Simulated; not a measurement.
# The antisite Sr_Cd in SrCd2P2 (P-3m1) at charge −1, part 3 of 3

Wanted: the geometry of Sr_Cd at charge −1 in SrCd2P2 (P-3m1), and the states that it brings. We take a cell of 40 host atoms with 1 Cd taken out and 1 Sr put in.

Plane-wave PAW DFT, PBEsol and LDA; relaxation and single points of a defect supercell at fixed charge in a uniform background.

So far: The starting structure; Relaxation, PBEsol; Single point on the relaxed structure.

### Step 3. Single point on the relaxed structure (continued)

Level of this step: plane-wave PAW DFT, PBEsol; single point of a charged defect supercell on the structure relaxed with PBEsol.

Electrostatic potential energy in the ac plane at fractional y = 0.667, through the centre, with atoms of Cd and P and Sr within 0.45 Å of it. With pseudopotentials it is smooth inside the atoms' cores, unlike the true potential.

Ten even steps from '0' (-50 eV) to '9' (13 eV), each cell a mean:
```
999999999999999999999999
999999743589999999744689
999998300069999998200179
999999732489999998632589
999999999999999999999999
999998878899999999998899
999986101489999999865568
999984000279999999754456
999998534789999999865568
999999999999999999998899
999999999999999999999999
998999999999988999999999
998999999999998999999999
999999876799999999877899
999998400169999998400279
999998510269999998400279
999999987899999999877899
999999988999999999988999
999998655679999998655679
999997543568999997543468
999998655679999998655679
999999998999999999988999
999999999999999999999999
998999999999998999999999
```
Columns run along a (8.6 Å; values clipped at the 3rd and 97th percentile), rows up along c (14.4 Å). Atoms in or near the plane, at fractional coordinates: Cd at (0.33, 0.18), P at (0.34, 0.37), Sr at (0.32, 0.69), P at (0.33, 0.89), Cd at (0.83, 0.18), P at (0.83, 0.37), Cd at (0.87, 0.68), P at (0.82, 0.89).

### Step 4. Single point on the relaxed structure, LDA

LDA on the same structure is run to see how far the result rests on the functional, though not on the errors that semilocal functionals share; the sampling changes too, to one point at (¼, ¼, ¼), so differences hold both changes.

The sampling is now one point at (¼, ¼, ¼).

qm1_M1.lda/input.yaml

```yaml
crystal:
  checkpoint: "../qm1_M1.relax.run"
  host: checkpoint
total_charge: -1
basis:
  ecutwfc: 420
  xc_grid: 2
hamiltonian:
  xc: lda
kpoints:
  mp_grid: { grid: [1, 1, 1], shift: [0.25, 0.25, 0.25] }
magnetization:
  spin_polarized: true
  initial_magnetization: 1
  spin_locking: { lock_magnetization: hard }
scf:
  occupations: { method: fermi_dirac, width: 0.01 }
  max_iter: 60
output:
  forces: true
  eigenvalues: true
  charged_corrections:
    epsilon: [12.07, 12.07, 10.95]
    static_epsilon: [18.72, 18.72, 23.61]
    defect_position: [0.333333, 0.666667, 0.682564]
checkpoint:
  write: "../qm1_M1.lda.run"
  compress: false
  write_wavefunctions: false
  write_every: 100000
```

On the command line:

```bash
$ dft run input.yaml --threads 4 --pin off --max-ram 6594MiB --backend cpu --events-out ev --progress --plain --runs-dir out
```

Numbers of over 12 decimals in the logs are rounded to 6 here.

Output:

```text
[...]
Crystal: 40 atoms, lattice volume = 924.281 Å³
Basis set: ecut = 420 eV, 18007 PW (Γ), exchange–correlation on 120×120×200 points (8 copies of the dense FFT grid, shifted against one another)
Bands: 284, of which v1, the nominal top of the filled ones, is band 236 counted from 1 (235 counted from 0)
Symmetry: 1 space group operations
[...]
k-points: 1
[...]
Starting moments: Σ|m| = 1 μB on 40 of 40 sites
[...]
SCF iter   1: F=—  HF=-164435.625622 eV  |F-HF|=—  |Δ(HF+E_count)|=         —  Δρ=3.26e-2 (↑3.26e-2 ↓3.13e-2)  dr2=1.66e2  dr2_m=1.80e-2  M=1.000 μB ∫|m|=1.009 μB  β_m=0.30  ethr=3.10e-3  ⟨swp⟩=9.0  Hψ=2708  notcnv=0  defer=58
[...]
E sigma→0 (E₀):  -164400.613179 eV
Fermi energy:    10.903393 (↑ 11.080327, ↓ 10.097358) eV
[...]
--- Forces (eV/Å), atoms counted from 1 ---
  atom   1  Sr    -0.00253858    -0.00877651    -0.00429198
  atom   2  Cd    -0.00386868     0.00575739    -0.00137126
  [... 4 atoms left out ...]
  atom   7  Cd    -0.00609279    -0.00402194     0.01207965
  [... 2 atoms left out ...]
  atom  10  P     -0.00791797    -0.03567103     0.06905547
  [... 5 atoms left out ...]
  atom  16  Sr    -0.00829691     0.01483768    -0.01540126
  atom  17  Cd    -0.03223210    -0.00675471    -0.01681970
  atom  18  Sr     0.00407251    -0.00574671     0.04920719
  atom  19  P      0.00976193    -0.01595280    -0.06061098
  atom  20  P     -0.03062671     0.02483218     0.07276093
  [... 15 atoms left out ...]
  atom  36  Sr     0.00537310    -0.00559338    -0.00272458
  atom  37  Cd     0.00036095     0.00996237     0.01007475
  [... 2 atoms left out ...]
  atom  40  P      0.02346289     0.02785322     0.07239814
  max |Σ_I F_I| component: 3.91e-5 eV/Å
[...]
--- Band table (eV) ---
[...]
[key lines of the parts left out:]
SCF converged after 11 iterations
Magnetization: 1.0000 μB (236.0000 up, 235.0000 down)
Free energy (F): -164400.613179 eV
```

Run time: 23 s. Hardware: 4 threads of Intel Xeon Platinum 8488C (Sapphire Rapids), shared host; peak memory 2.7 GiB; 90 s of CPU time.

Under LDA at one point at (¼, ¼, ¼) the largest force component on this structure is 0.09 eV/Å. Filled and empty levels lie 0.18 eV apart, against 0.26 eV under PBEsol at the same k-points.

The largest moments in the atoms' spheres: P20 0.09, P39 0.07, Cd17 0.06, Cd38 0.03, Sr31 0.02, Sr18 0.02 μB.

From the caveats of place-levels on the PBEsol run of this state at a 2×2×2 shifted mesh, each cut to its opening words:

- charge −1 (1 μB): how wide its charge is, is not read beside other atoms or cores, and a band state would take no correction
- charge −1 (1 μB): a band-filling correction moves a carrier to the host's band edge, which changes its energy by -0.299 eV
- charge −1 (1 μB): the host's ions (past the first shell or, of a walk that freed a part, those that it held) aren't shown at rest: they stand up to 0.315 Å off their sites, 2.36 [...]
- charge −1 (1 μB): its sublattices stand up to 0.0274 Å off the host's, which by the two runs' forces adds about +0.03 eV to its energy against the host's, and moves the band [...]
- charge −1 (1 μB): its displacements don't fall off away from the defect: farther atoms stand 0.09 Å off the host's places
- charge −1 (1 μB): its moments are held at its close (magnetization.spin_locking), by a field of 0.005 eV a Bohr magneton, and its energy and levels are of the state that this [...]

### Step 5. What came out

```yaml
charge: −1
total_moment: 1.00 μB, locked in the input
energy_gained_in_the_first_finished_relaxation_of_this_state_as_set_up: 1.09 eV, from the randomly displaced start
largest_displacement_from_the_ideal_sites_pbesol: 0.57 Å
neighbours_of_sr18_pbesol: P 2.78, P 2.82, P 2.86, P 2.87, Cd 3.09, Cd 3.24, Cd 3.27 Å
move_of_sr18_off_its_site: 0.30 Å
states_at_the_filling_edge: filled in part
```

**Reading.** At charge −1 the cell relaxes by 1.09 eV from its start (a figure that depends in part on that start) in its first finished relaxation; after the last one (PBEsol) atoms stand up to 0.57 Å from the ideal sites. place-levels (PBEsol) holds charge −1 at 1 μB, and puts (0/−1) at 1.17 eV (with band filling) above the valence top, with a gap of 0.79 eV. The energy fell by 1.088 eV from the randomly displaced start; against the sites as typed, P20 ends farthest off, by 0.57 Å, once the mean shift is taken out. Under PBEsol at a 2×2×2 shifted mesh the largest force component on this structure is 0.34 eV/Å, so it isn't at rest in these settings. Under PBEsol at a 2×2×2 shifted mesh, some levels at the filling edge are filled in part, under a smearing of 0.01 eV. Under PBEsol at a 2×2×2 shifted mesh, the place-levels run that reads this state adds a band-filling term of -0.30 eV, which it does where it finds carriers beyond a band edge of the host. Under PBEsol the spin or a carrier reads as spread out; as far as it is, those hyperfine couplings shrink as the cell grows and aren't those of a centre alone. Under LDA at one point at (¼, ¼, ¼), the place-levels run that reads this state adds a band-filling term of -0.52 eV, which it does where it finds carriers beyond a band edge of the host. What this leaves open: the images are only 8.6 Å apart; PBEsol makes the gap too small and tends to spread out bound carriers; spin–orbit coupling, which can matter with heavy atoms, is left out; force components of up to 0.34 eV/Å remain in a run at the final settings.

[Logs are printed without paths, hosts, clocks, repeated set-up lines and the standing remarks that a program may print on its own settings, such as how far it seeks lower states.]

[Hosts, paths, dates, database ids (printed as entryN), source tags and the programs' standing remarks are cut or masked in the printed files.]

[A defect's name tells the site on which it was built; relaxed atoms can leave that site.]

[For some hosts the program warned that the k-mesh of the response run may be too coarse for force constants and the static dielectric constant; such warnings are not shown here.]
